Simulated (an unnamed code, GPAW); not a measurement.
**Accuracy in the optics of RbZnCl3 (model structure)**

Aim: to see which settings the spectrum of RbZnCl3 (model structure) depends on. The structure is a model built here, which may or may not match a known phase. It was built so: All F replaced by Cl and K replaced by Rb in the Pm-3m structure of KZnF3. The cell is first relaxed with the unnamed code.

Program: GPAW 26.7.0. Level of theory: DFT, PBE, plane-wave PAW (GPAW data sets), scalar-relativistic, RPA, optical limit. Results are calculated unless marked as measured.

## 1. The structure

The structure is cubic, space group Pm-3m (No. 221). The conventional cell has a = 5.167 Å, b = 5.167 Å, c = 5.167 Å, α = 90.00°, β = 90.00°, γ = 90.00°. Nearest to Rb lie 12 Cl at 3.65 Å. Nearest to Zn lie 6 Cl at 2.58 Å. Cl has 2 Zn at 2.58 Å and 4 Rb at 3.65 Å nearest. All F replaced by Cl and K replaced by Rb in the Pm-3m structure of KZnF3. Farther neighbours and most contacts between anions are not listed.

## 2. Relaxation

The structure was built or cut out here, so it is relaxed before any spectrum is computed.

This step: DFT, PBE, plane-wave PAW, default files, scalar-relativistic, relaxation (unnamed code).

input.yaml

```yaml
crystal:
  lattice:
    - [5.16701613, 0.0, 0.0]
    - [0.0, 5.16701613, 0.0]
    - [0.0, 0.0, 5.16701613]
  atoms:
    - { symbol: Rb, position: [0.0, 0.0, 0.0] }
    - { symbol: Zn, position: [0.5, 0.5, 0.5] }
    - { symbol: Cl, position: [0.5, 0.0, 0.5] }
    - { symbol: Cl, position: [0.0, 0.5, 0.5] }
    - { symbol: Cl, position: [0.5, 0.5, 0.0] }
kpoints:
  mp_grid: { grid: [5, 5, 5] }
scf:
  occupations: { method: fermi_dirac, width: 0.05 }
hamiltonian:
  xc: pbe
output:
  forces: true
  stress: true
  write_density: true
  write_potential: true
  elf: true
  volumetric_format: npy
relax:
  f_tol: 0.02
  max_steps: 50
  cell: {}
```

On the command line:

```console
dft run input.yaml --threads 1 --pin off --max-ram 4096MiB --backend cpu --events-out ev --progress --plain --runs-dir out
```

Numbers of over 12 decimals in the logs are rounded to 6 here.

Log:

```text
Engine: dft, aarch64-unknown-linux-gnu
Pseudopotentials: kind: paw
Pseudopotential: Rb, paw, valence charge 9, recommended cutoff 420 eV (normal), Rb.paw
Pseudopotential: Zn, paw, valence charge 12, recommended cutoff 420 eV (normal), Zn.paw
Pseudopotential: Cl, paw, valence charge 7, recommended cutoff 420 eV (normal), Cl.paw
Functional definition: PBE
  parameter kappa = 0.804
[...]
F+E_penalty+E_count = -9831.99256549 eV   max|allowed force component| = 3.024e-30 eV/Å   (the final SCF, on the basis selected at the relaxed cell)
  cell:  # Å, volume = 125.6589 Å³
    - [5.008770, 0, 0]
    - [0, 5.008770, 0]
    - [0, 0, 5.008770]
  atoms:
    - { symbol: Rb, position: [0, 0, 0] }
    - { symbol: Zn, position: [0.5, 0.5, 0.5] }
    - { symbol: Cl, position: [0.5, 0, 0.5] }
    - { symbol: Cl, position: [0, 0.5, 0.5] }
    - { symbol: Cl, position: [0.5, 0.5, 0] }
[key lines of the parts left out:]
SCF converged after 6 iterations
Free energy (F): -9831.992565 eV
Fermi energy:    3.654169 eV
P = ⅓ Tr σ = -0.0180 GPa (-0.180 kbar)
```

Run time: 12 s. Hardware: 1 thread of Arm Neoverse V2, shared host; peak memory 0.39 GiB.

Relaxation path:

```csv
step,energy less that of the first step (eV),largest force component (eV/Å),pressure (GPa),volume (Å³)
1,0.0000,0.0000,-2.63,137.95
2,-0.0963,0.0000,-1.11,129.98
3,-0.1120,0.0000,0.25,124.74
4,-0.1125,0.0000,-0.02,125.66
5*,-0.1110,0.0000,-0.02,125.66
```

Relaxation steps marked * repeat the geometry before them on a plane-wave basis chosen anew for their cell, so energy and pressure can jump there.

The run keeps the 48 symmetry operations that it works with, so distortions that break them were not tested.

```csv
"conventional cell, symmetrised",before,after,change
a (Å),5.167,5.009,-3.1 %
b (Å),5.167,5.009,-3.1 %
c (Å),5.167,5.009,-3.1 %
volume (Å³/atom),27.59,25.13,-8.9 %
```

The relaxed structure:

```
Rb Zn Cl
1.0
     5.00877    0.00000    0.00000
     0.00000    5.00877    0.00000
     0.00000    0.00000    5.00877
Rb Zn Cl
1 1 3
Direct
  0.00000 0.00000 0.00000
  0.50000 0.50000 0.50000
  0.50000 0.00000 0.50000
  0.00000 0.50000 0.50000
  0.50000 0.50000 0.00000
```

The relaxation ends with a pressure of -0.02 GPa.

## 3. Ground state

First the ground state: is it a metal or has it a gap?

This step: DFT, PBE, plane-wave PAW (GPAW data sets), scalar-relativistic, ground state (GPAW 26.7.0).

gs.py

```python
from ase import Atoms
from ase.dft.bandgap import bandgap
from gpaw import GPAW, PW, FermiDirac

atoms = Atoms(['Rb', 'Zn', 'Cl', 'Cl', 'Cl'],
              cell=[[5.00876975, 0.00000000, 0.00000000],
                    [0.00000000, 5.00876975, 0.00000000],
                    [0.00000000, 0.00000000, 5.00876975]],
              scaled_positions=[[0.00000000, 1.00000000, 1.00000000],
                                [0.50000000, 0.50000000, 0.50000000],
                                [0.50000000, 1.00000000, 0.50000000],
                                [0.00000000, 0.50000000, 0.50000000],
                                [0.50000000, 0.50000000, 0.00000000]],
              pbc=[True, True, True])
atoms.calc = GPAW(mode=PW(500), xc='PBE', kpts={'size': (5, 5, 5), 'gamma': True},
                  occupations=FermiDirac(0.05), maxiter=150, txt='gs.txt')
print('energy (eV)', atoms.get_potential_energy())
print('Fermi level (eV)', atoms.calc.get_fermi_level())
print('valence electrons', atoms.calc.get_number_of_electrons())
print('gap (eV)', bandgap(atoms.calc, output=None)[0])
print('direct gap (eV)', bandgap(atoms.calc, direct=True, output=None)[0])
atoms.calc.write('gs.gpw')
```

On the command line:

```console
OMP_NUM_THREADS=1 python gs.py
```

Log:

```text
__  _  _
 | _ |_)|_||  |
 |__||  | ||/\| - 26.7.0

Versions:
  Python: 3.12.14
  ASE:    3.29.0
  Numpy:  2.5.5
  Scipy:  1.18.1
  Libxc:  7.0.0

Input parameters:
  mode=PW(ecut=500.0),
  kpts=MonkhorstPack(size=(5, 5, 5), gamma=True),
  maxiter=150,
  occupations=Occupations(name='fermi-dirac', width=0.05, fixmagmom=False),
  xc=XC(name='PBE')

Diagonalizing LCAO Hamiltonian
Converting LCAO to pw mode
[...]
|         24 |         9.321 |     0.000 |
|         25 |         9.321 |     0.000 |

Gap: 1.473 eV
Transition (v -> c):
  (s=0, k=9, n=20, [0.40, 0.40, 0.40]) -> (s=0, k=0, n=21, [0.00, 0.00, 0.00])
Direct/indirect transitions are different
Direct gap: 1.810 eV
Transition at: (s=0, k=0, n=20, [0.00, 0.00, 0.00])

--- standard output ---
energy (eV) -14.608655
Fermi level (eV) 2.136917
valence electrons 42.0
gap (eV) 1.472530
direct gap (eV) 1.810238
[key lines of the parts left out:]
Converged in 11 steps
Free energy:     -14.608655
dipole moment: (-37.945648, -37.945648, -37.945648)  # |e|*Ang
```

Numbers from this step:

* energy: -14.61 eV
* Fermi energy: 2.137 eV
* gap on the k-mesh: 1.473 eV
* direct gap on the mesh: 1.810 eV
* electrons: 42

There is a gap, 1.47 eV on this mesh (points off the mesh can give less), so no carriers' term is needed.

## 4. Bands for the response

At the fixed density, many empty bands are solved on the mesh of the response, since the spectrum sums over them.

This step: DFT, PBE, plane-wave PAW (GPAW data sets), scalar-relativistic, bands at fixed density (GPAW 26.7.0).

nscf.py

```python
from ase.dft.bandgap import bandgap
from gpaw import GPAW, FermiDirac

calc = GPAW('gs.gpw').fixed_density(kpts={'size': (6, 6, 6), 'gamma': True}, nbands=68, convergence={'bands': 62},
                                    occupations=FermiDirac(0.001), txt='nscf.txt')
print('gap (eV)', bandgap(calc, output=None)[0])
print('direct gap (eV)', bandgap(calc, direct=True, output=None)[0])
print('top band over the Fermi level (eV)', min(calc.get_eigenvalues(kpt=k)[61] for k in range(len(calc.get_ibz_k_points()))) - calc.get_fermi_level())
calc.write('full.gpw', mode='all')
```

On the command line:

```console
OMP_NUM_THREADS=1 python nscf.py
```

Log:

```text
Diagonalizing LCAO Hamiltonian
Converting LCAO to pw mode
convergence criteria:
- Maximum integral of absolute [eigenst]ate change: 4e-08 eV^2 / valence electron
maximum number of iterations: 150

SCF iterations
|iter     |      energy | eigst |  dens |
|iter:   1||             | +3.72 |       |
|iter:   2||             | +2.48 |       |
|iter:   3||             | +1.57 |       |
[...]
|iter:  19||             | -6.77 |       |
|iter:  20||             | -7.09 |       |
|iter:  21||             | -7.42c|       |
SCF steps: 21
  __  _  _
 | _ |_)|_||  |
 |__||  | ||/\| - 26.7.0

Versions:
  Python: 3.12.14
  ASE:    3.29.0
  Numpy:  2.5.5
  Scipy:  1.18.1
  Libxc:  7.0.0

Input parameters:
  mode=PW(ecut=500.0),
  convergence={'bands': 62},
  gpts=array([27, 27, 27]),
  kpts=MonkhorstPack(size=(6, 6, 6), gamma=True),
  maxiter=150,
  nbands=68,
  occupations=Occupations(name='fermi-dirac', width=0.001, fixmagmom=False),
  parallel={},
  xc=XC(name='PBE')

--- standard output ---
gap (eV) 1.394496
direct gap (eV) 1.810238
top band over the Fermi level (eV) 23.180966
```

This step gave:

| Quantity | Value |
| --- | --- |
| gap on the k-mesh | 1.394 eV |

## 5. Dielectric function, RPA

Local fields let the induced charge screen the field inside the cell, which as a rule lowers ε, most along directions where the density is uneven.

This step: DFT, PBE, plane-wave PAW (GPAW data sets), scalar-relativistic, RPA, optical limit (GPAW 26.7.0).

df.py

```python
from gpaw.response.df import DielectricFunction

df = DielectricFunction('full.gpw', frequencies={'type': 'nonlinear', 'domega0': 0.03, 'omega2': 8},
                        ecut=50,
                        eta=0.1,
                        nbands=62,
                        txt='df.txt')
for direction in ['x']:
    df.get_dielectric_function(xc='RPA', direction=direction, filename=f'df_{direction}.csv')
```

On the command line:

```console
OMP_NUM_THREADS=1 python df.py
```

Log:

```text
Using integrator: PointIntegrator
NonLinearFrequencyDescriptor(from 0.000 to 50.622 eV, 467 points)
Nonperiodic BCs:  [False False False]
Using integrator: PointIntegrator
NonLinearFrequencyDescriptor(from 0.000 to 50.622 eV, 467 points)
Nonperiodic BCs:  [False False False]

Calculating chi0 body with:
    Ground state adapter containing:
    Number of spins: 1
    Number of kpoints: 216
    Number of irreducible kpoints: 20
    Number of completely occupied states: 21
    Number of partially occupied states: 21

    Linear response parametrization:
    q_c: [0.0, 0.0, 0.0]
[...]
Calculating chi0 optical extensions with:
    Ground state adapter containing:
    Number of spins: 1
    Number of kpoints: 216
    Number of irreducible kpoints: 20
    Number of completely occupied states: 21
    Number of partially occupied states: 21

    Linear response parametrization:
    Number of frequency points: 467
    Planewave cutoff: 50.0
    Number of bands: 62
    Number of planewaves: 93
    Broadening (eta): 0.1
Integrating chi0 head and wings.

Symmetries of q_c:
    Direct symmetries (Uq -> q): 48
    Indirect symmetries (TUq -> q): 0
In total 48 allowed symmetries.

20 groups of equivalent kpoints. 90.740741% reduction.

Integral kind: spectral function wings
```

Numbers from this step:

| Item | Value |
| --- | --- |
| electronic dielectric constant ε∞, mean over x, y and z (by symmetry where fewer were run) | 3.396 |
| main peak of Im epsilon, first axis | 7.135 eV |

The Im ε, E ∥ x has structure finer than the step of the table below, so its rows give means over 0.5 eV, whole bins alone (the curve runs from 0 to 19.9 eV). Peaks (eV: height): 5.56: 2.44, 6.55: 2.62, 7.15: 3.27, 7.85: 2.97, 8.64: 3.08, 10.10: 2.72, 12.34: 2.32.

Values under the direct gap are tails of Lorentzian lines. Table of Im ε, E ∥ x by photon energy; means over each step:

photon energy (eV), Im ε, E ∥ x and a bar:
```
      0.5       0.01 
      1.0       0.03 
      1.5       0.14 #
      2.0       0.32 ###
      2.5       0.64 #######
      3.0       1.07 ###########
      3.5       0.41 ####
      4.0       1.02 ###########
      4.5       1.26 #############
      5.0       1.96 ####################
      5.5       2.02 #####################
      6.0       1.85 ###################
      6.5       2.18 #######################
      7.0       2.46 ##########################
      7.5       2.09 ######################
      8.0       2.62 ###########################
      8.5       2.89 ##############################
      9.0       2.82 #############################
      9.5       2.58 ###########################
     10.0       2.53 ##########################
     10.5       1.97 ####################
     11.0       1.81 ###################
     11.5       1.67 #################
     12.0       2.03 #####################
     12.5       2.14 ######################
     13.0       1.68 #################
     13.5       1.41 ###############
     14.0       1.17 ############
     14.5       1.15 ############
     15.0       1.05 ###########
     15.5       1.22 #############
     16.0       1.02 ###########
     16.5       1.03 ###########
     17.0       0.95 ##########
     17.5       1.03 ###########
     18.0       1.00 ##########
     18.5       1.05 ###########
     19.0       1.13 ############
     19.5       0.98 ##########
```

## 6. Fewer bands

Against step 5, at the same geometry, the band count changes.

How many empty bands does the window need?

df.py: that of step 5 with these lines changed.

```diff
@@ -5,3 +5,3 @@
                         eta=0.1,
-                        nbands=62,
+                        nbands=34,
                         txt='df.txt')
```

On the command line:

```console
OMP_NUM_THREADS=1 python df.py
```

Log:

```text
Using integrator: PointIntegrator
NonLinearFrequencyDescriptor(from 0.000 to 36.748 eV, 423 points)
Nonperiodic BCs:  [False False False]
Using integrator: PointIntegrator
NonLinearFrequencyDescriptor(from 0.000 to 36.748 eV, 423 points)
Nonperiodic BCs:  [False False False]

Calculating chi0 body with:
    Ground state adapter containing:
    Number of spins: 1
    Number of kpoints: 216
    Number of irreducible kpoints: 20
    Number of completely occupied states: 21
    Number of partially occupied states: 21

    Linear response parametrization:
    q_c: [0.0, 0.0, 0.0]
[...]
Calculating chi0 optical extensions with:
    Ground state adapter containing:
    Number of spins: 1
    Number of kpoints: 216
    Number of irreducible kpoints: 20
    Number of completely occupied states: 21
    Number of partially occupied states: 21

    Linear response parametrization:
    Number of frequency points: 423
    Planewave cutoff: 50.0
    Number of bands: 34
    Number of planewaves: 93
    Broadening (eta): 0.1
Integrating chi0 head and wings.

Symmetries of q_c:
    Direct symmetries (Uq -> q): 48
    Indirect symmetries (TUq -> q): 0
In total 48 allowed symmetries.

20 groups of equivalent kpoints. 90.740741% reduction.

Integral kind: spectral function wings
```

This step gave:

```
electronic dielectric constant ε∞, mean over x, y and z (by symmetry where fewer were run) : 3.238
main peak of Im epsilon, first axis                                                        : 7.140 eV
```

The runs together. Table of Im ε by photon energy; read off at these points:

```csv
photon energy (eV),base run,fewer bands
0.00,0,0
0.50,0.00935,0.00913
1.00,0.0242,0.0236
1.50,0.0888,0.0864
2.00,0.215,0.209
2.50,0.964,0.924
3.00,1.01,0.968
3.50,0.285,0.275
4.00,1.08,1.03
4.50,0.959,0.935
5.00,2.22,2.15
5.50,2.18,2.14
6.00,1.90,1.88
6.50,2.55,2.55
7.00,2.37,2.35
7.15,3.27,3.29
7.50,1.95,-
7.85,2.97,-
8.00,2.45,-
8.50,2.84,-
8.64,3.08,-
9.00,2.89,-
9.50,2.37,-
10.00,2.55,-
10.10,2.71,-
10.50,1.76,-
11.00,1.76,-
11.50,1.67,-
12.00,2.06,-
12.50,2.04,-
13.00,1.66,-
13.50,1.42,-
14.00,1.15,-
14.50,1.19,-
15.00,1.04,-
15.50,1.30,-
16.00,0.970,-
16.50,1.10,-
17.00,0.949,-
17.50,1.04,-
18.00,0.976,-
18.50,1.05,-
19.00,1.19,-
19.50,0.980,-
```

ε∞ goes from 3.40 to 3.24.

The most distinct maxima of the Im ε (base run) lie at 6.55, 7.15, 7.85, 8.64 and 10.10 eV, the highest at 7.15 eV. 

## 7. Tetrahedron sum

Another way to do the sum over the zone.

df.py: that of step 6 with these lines changed.

```diff
@@ -5,3 +5,4 @@
                         eta=0.1,
-                        nbands=34,
+                        nbands=62,
+                        integrationmode='tetrahedron integration',
                         txt='df.txt')
```

On the command line:

```console
OMP_NUM_THREADS=1 python df.py
```

Log:

```text
Using integrator: TetrahedronIntegrator
NonLinearFrequencyDescriptor(from 0.000 to 50.622 eV, 467 points)
Nonperiodic BCs:  [False False False]
Using integrator: TetrahedronIntegrator
NonLinearFrequencyDescriptor(from 0.000 to 50.622 eV, 467 points)
Nonperiodic BCs:  [False False False]

Calculating chi0 body with:
    Ground state adapter containing:
    Number of spins: 1
    Number of kpoints: 216
    Number of irreducible kpoints: 20
    Number of completely occupied states: 21
    Number of partially occupied states: 21

    Linear response parametrization:
[...]
20 groups of equivalent kpoints. 90.740741% reduction.

Calculating chi0 optical extensions with:
    Ground state adapter containing:
    Number of spins: 1
    Number of kpoints: 216
    Number of irreducible kpoints: 20
    Number of completely occupied states: 21
    Number of partially occupied states: 21

    Linear response parametrization:
    Number of frequency points: 467
    Planewave cutoff: 50.0
    Number of bands: 62
    Number of planewaves: 93
    Broadening (eta): 0.1
Integrating chi0 head and wings.

Symmetries of q_c:
    Direct symmetries (Uq -> q): 48
    Indirect symmetries (TUq -> q): 0
In total 48 allowed symmetries.

20 groups of equivalent kpoints. 90.740741% reduction.
```

Read-outs, printed or worked out from the files:

| Item | Value |
| --- | --- |
| electronic dielectric constant ε∞, mean over x, y and z (by symmetry where fewer were run) | 3.416 |
| main peak of Im epsilon, first axis | 8.501 eV |

The tetrahedron sum gives smoother curves; where it departs from the point sum, at least one of the two isn't converged on this mesh.

The Im ε has structure finer than the step of the table below, so its rows give means over 1 eV, whole bins alone (the curve runs from 0 to 19.9 eV). Peaks (eV: height): base run 5.6: 2.44, 6.5: 2.62, 7.2: 3.27, 7.8: 2.97, 8.6: 3.08, 10.1: 2.72, 12.3: 2.32; tetrahedron sum 8.5: 3.34, 12.3: 2.28.

The runs together. Im ε against photon energy; means over each step:

```csv
photon energy (eV),base run,tetrahedron sum
1,0.0305,0.0201
2,0.339,0.281
3,0.861,0.824
4,0.907,1.06
5,1.73,1.79
6,1.98,1.93
7,2.31,2.26
8,2.58,3.03
9,2.82,2.83
10,2.39,2.42
11,1.79,1.80
12,2.00,1.94
13,1.73,1.77
14,1.21,1.21
15,1.11,1.13
16,1.08,1.07
17,0.980,0.982
18,1.03,1.00
19,1.09,1.04
```

ε∞ goes from 3.40 to 3.42 and the main peak, at 7.14 eV before, now lies at 8.50 eV.

(Part 1 of 2 ends here.)

[Machine, clock and banner lines and Python warnings are left out of the logs.]

[Logs are printed without paths, hosts, clocks, repeated set-up lines and the standing remarks that a program may print on its own settings, such as how far it seeks lower states.]

[Hosts, paths, dates, database ids (printed as entryN), source tags and the programs' standing remarks are cut or masked in the printed files.]
